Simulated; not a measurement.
**V_Cs (−1) in a 216-atom cell of Cs2HfF6 (P-3m1)**

How does the lattice of Cs2HfF6 (P-3m1) respond to V_Cs at charge −1, and which states lie at the filling edge? The model is a cell of 216 host atoms with 1 Cs taken out.

Program: an electronic-structure code. Level of theory: plane-wave PAW DFT, r2SCAN; relaxation and single points of a defect supercell at fixed charge in a uniform background. Results are calculated unless marked as measured.

Report form: the programs' logs are mostly left out.

## Step 1: The starting structure

The cell holds 215 atoms: 47 Cs, 24 Hf and 144 F. Its edges and angles: a = 16.196 Å, b = 16.196 Å, c = 19.146 Å, α = 66.8°, β = 66.8°, γ = 86.1°. It derives from Cs2HfF6 (space group P-3m1). Nearest the centre at fractional (0.492, 0.659, 0.449): F186 at 3.11 Å, F172 at 3.11 Å, F188 at 3.11 Å, F68 at 3.22 Å, F87 at 3.22 Å, F196 at 3.22 Å, F89 at 3.22 Å, F85 at 3.22 Å. The cell carries charge −1.

Known beforehand: the electronic dielectric constant, (2.36, 2.36, 2.28), and the static one, (9.23, 9.23, 9.70), computed on the host (DFPT, PBEsol).

The cell's shortest repeat is 16.2 Å.

## Step 2: The atoms on their starting sites, r2SCAN

The cell holds 1 electron more than the neutral one, with a uniform background that keeps it neutral on the whole.

File qm1.ideal/input.yaml:

```yaml
crystal:
  lattice:
    - [-3.19098311, 5.52694487, 4.98440618]
    - [6.38196622, 0.0, 4.98440618]
    - [3.19098311, 5.52694487, 0.0]
  atoms:
    - { symbol: Cs, position: [0.015094, 0.681761, 0.651573] }
    - { symbol: Cs, position: [0.515094, 0.181761, 0.151573] }
    - { symbol: Cs, position: [0.484906, 0.818239, 0.848427] }
    - { symbol: Cs, position: [0.984906, 0.318239, 0.348427] }
    - { symbol: Hf, position: [0.0, 0.0, 0.0] }
    - { symbol: Hf, position: [0.5, 0.5, 0.5] }
    - { symbol: F, position: [0.040308, 0.737598, 0.111047] }
    - { symbol: F, position: [0.540308, 0.237598, 0.611047] }
    - { symbol: F, position: [0.313275, 0.46463, 0.384015] }
    - { symbol: F, position: [0.813275, 0.96463, 0.884015] }
    - { symbol: F, position: [0.313275, 0.46463, 0.83808] }
    - { symbol: F, position: [0.813275, 0.96463, 0.33808] }
    - { symbol: F, position: [0.459692, 0.762402, 0.388953] }
    - { symbol: F, position: [0.959692, 0.262402, 0.888953] }
    - { symbol: F, position: [0.186725, 0.03537, 0.115985] }
    - { symbol: F, position: [0.686725, 0.53537, 0.615985] }
    - { symbol: F, position: [0.186725, 0.03537, 0.66192] }
    - { symbol: F, position: [0.686725, 0.53537, 0.16192] }
  supercell: [2, 2, 3]
  defects: [{ vacancy: 75 }]
total_charge: -1
basis:
  ecutwfc: 500
  xc_grid: 2
hamiltonian:
  xc: r2scan
kpoints:
  mp_grid: { grid: [1, 1, 1] }
scf:
  occupations: { method: fermi_dirac, width: 0.01 }
  max_iter: 100
output:
  forces: true
  charged_corrections:
    epsilon: [2.36, 2.36, 2.28]
    static_epsilon: [9.23, 9.23, 9.7]
    defect_position: [0.492796, 0.659463, 0.449247]
  eigenvalues: true
checkpoint:
  write: "../qm1.ideal.run"
  compress: false
  write_wavefunctions: false
  write_every: 100000
```

Run with:

```
$ dft run input.yaml --threads 32 --pin off --max-ram 84787MiB --backend cuda --events-out ev --progress --plain --runs-dir out --max-vram 78GiB
```

Run time: 5.6 s. Hardware: 1 × NVIDIA GB200 with 32 threads of Arm Neoverse V2, shared host; peak memory 2.1 GiB.

## Step 3: Relaxing the atoms

Each atom starts 0.05 Å or so off its site in a random direction.

qm1.relax/input.yaml, as its differences from qm1.ideal/input.yaml of step 2:

```diff
@@ -35,3 +35,3 @@
 scf:
-  occupations: { method: fermi_dirac, width: 0.01 }
+  occupations: { method: fixed }
   max_iter: 100
@@ -43,7 +43,10 @@
     defect_position: [0.492796, 0.659463, 0.449247]
-  eigenvalues: true
+relax:
+  f_tol: 0.02
+  max_steps: 60
+  random_displacement: { amplitude: 0.05, seed: 18 }
 checkpoint:
-  write: "../qm1.ideal.run"
+  write: "../qm1.relax.run"
   compress: false
-  write_wavefunctions: false
+  write_wavefunctions: true
   write_every: 100000
```

It took 24 s on 1 × NVIDIA GB200 with 32 threads; peak memory 5.9 GiB; 71 s of CPU time.

Step by step:

```csv
step,energy less that of the first step (eV),largest force component (eV/Å)
1,0.0000,2.5660
2,-2.2761,0.7605
3,-2.5714,0.1989
4,-2.6431,0.1057
5,-2.6511,0.0116
6,-2.6511,0.0116
```

The atoms that moved most (Å, from the sites as typed, ahead of the random displacement, the mean shift of all atoms taken out):

```csv
atom,dx,dy,dz,length
Cs162,-0.001,0.208,-0.119,0.239
Cs181,0.178,-0.099,-0.123,0.238
Cs180,-0.179,-0.102,-0.116,0.236
F28,-0.004,0.102,-0.109,0.150
F79,0.085,-0.048,-0.101,0.140
F196,-0.058,0.112,-0.059,0.139
F30,-0.079,-0.048,-0.104,0.139
F89,0.067,-0.099,-0.050,0.129
```

The largest force component ends at 0.0116 eV/Å, within the tolerance of 0.02 eV/Å. The energy fell by 2.65 eV, counted from the randomly displaced start.

The atoms nearest to the centre after the run:

```csv
atom,distance (Å)
F188,3.197
F186,3.201
F172,3.203
F87,3.338
F85,3.338
F68,3.345
F89,3.346
F194,3.348
F196,3.353
```

## Step 4: Single point on the relaxed structure

The energy is taken again at one point at (¼, ¼, ¼), on the same structure. This run also reports how far each state near the gap is spread.

The sampling is now one point at (¼, ¼, ¼).

File qm1.quarter/input.yaml:

```yaml
crystal:
  checkpoint: "../qm1.relax.run"
  host: checkpoint
total_charge: -1
basis:
  ecutwfc: 500
  xc_grid: 2
hamiltonian:
  xc: r2scan
kpoints:
  mp_grid: { grid: [1, 1, 1], shift: [0.25, 0.25, 0.25] }
scf:
  occupations: { method: fermi_dirac, width: 0.01 }
  max_iter: 100
output:
  forces: true
  charged_corrections:
    epsilon: [2.36, 2.36, 2.28]
    static_epsilon: [9.23, 9.23, 9.7]
    defect_position: [0.492796, 0.659463, 0.449247]
  eigenvalues: true
  eigenstates: { localisation: true }
checkpoint:
  read: "../qm1.relax.run"
  write: "../qm1.quarter.run"
  compress: false
  write_wavefunctions: false
  write_every: 100000
```

Wall time 14 s (1 × NVIDIA GB200 with 32 threads); peak memory 4.6 GiB; 3.3 min of CPU time.

Under r2SCAN at one point at (¼, ¼, ¼) the largest force component on this structure is 0.01 eV/Å.

States next to the filling edge at the first k-point, on the run's own zero (eigenstates.tsv). The participation number counts the atoms that a state is spread over, of 215; bands count from 0.

```csv
spin,band,energy (eV),occupation,participation,largest share on,share
both,1022,1.862,2.00,17.4,F84,0.11
both,1023,1.880,2.00,5.2,F82,0.27
both,1024,1.883,2.00,5.6,F48,0.25
both,1025,1.887,2.00,5.7,F10,0.25
both,1026,1.896,2.00,16.6,F212,0.09
both,1027,1.900,2.00,14.2,F178,0.14
both,1028,10.114,0.00,119.2,Hf5,0.02
both,1029,10.252,0.00,54.7,Hf5,0.04
both,1030,10.262,0.00,47.5,Hf59,0.05
both,1031,10.277,0.00,25.4,Hf5,0.10
both,1032,10.283,0.00,25.6,Hf59,0.12
```

Under r2SCAN at one point at (¼, ¼, ¼), the highest filled state is spread over 14 of 215 atoms, and the lowest empty one, 8.21 eV above it, is spread over 119 of 215 atoms.

From the caveats of place-levels on the r2SCAN run of this state at one point at (¼, ¼, ¼), each cut to its opening words:

- charge −1: how wide its charge is, is not read beside other atoms or cores, and a band state would take no correction

## Step 5: Outcome

```json
{"charge": "−1", "total moment": "none, the run has no spin polarisation", "energy gained in the first finished relaxation of this state as set up": "2.65 eV, from the randomly displaced start", "largest displacement from the ideal sites": "0.24 Å", "atoms nearest to the centre": "F 3.20, F 3.20, F 3.20, F 3.34, F 3.34, F 3.35, F 3.35, F 3.35, F 3.35 Å", "correction by place-levels, image charge and alignment (r2SCAN)": "0.25 eV", "highest filled state at the first k-point": "spread over 14 of 215 atoms", "lowest empty state at the first k-point": "8.21 eV above it, spread over 119 of 215 atoms"}
```

At charge −1 the cell relaxes by 2.65 eV from its start (a figure that depends in part on that start) in its first finished relaxation; after the last one (r2SCAN) atoms stand up to 0.24 Å from the ideal sites; at the first k-point the highest filled state is spread over 14 of 215 atoms and the lowest empty one lies 8.21 eV above it. place-levels (r2SCAN) holds charge −1 at 0 μB, and puts (0/−1) at 0.18 eV above the valence top, with a gap of 8.27 eV. Counted from the ideal sites, the relaxation gains 0.59 eV. Under r2SCAN, the energy fell by 2.651 eV from the randomly displaced start; against the sites as typed, Cs162 ends farthest off, by 0.24 Å, once the mean shift is taken out. Limits: one k-point off the zone centre stands for the whole zone; r2SCAN makes the gap too small and tends to spread out bound carriers; spin–orbit coupling, which can matter with heavy atoms, is left out.

[Logs are printed without paths, hosts, clocks, repeated set-up lines and the standing remarks that a program may print on its own settings, such as how far it seeks lower states.]

[Hosts, paths, dates, database ids (printed as entryN), source tags and the programs' standing remarks are cut or masked in the printed files.]

[A defect's name tells the site on which it was built; relaxed atoms can leave that site.]

[For some hosts the program warned that the k-mesh of the response run may be too coarse for force constants and the static dielectric constant; such warnings are not shown here.]
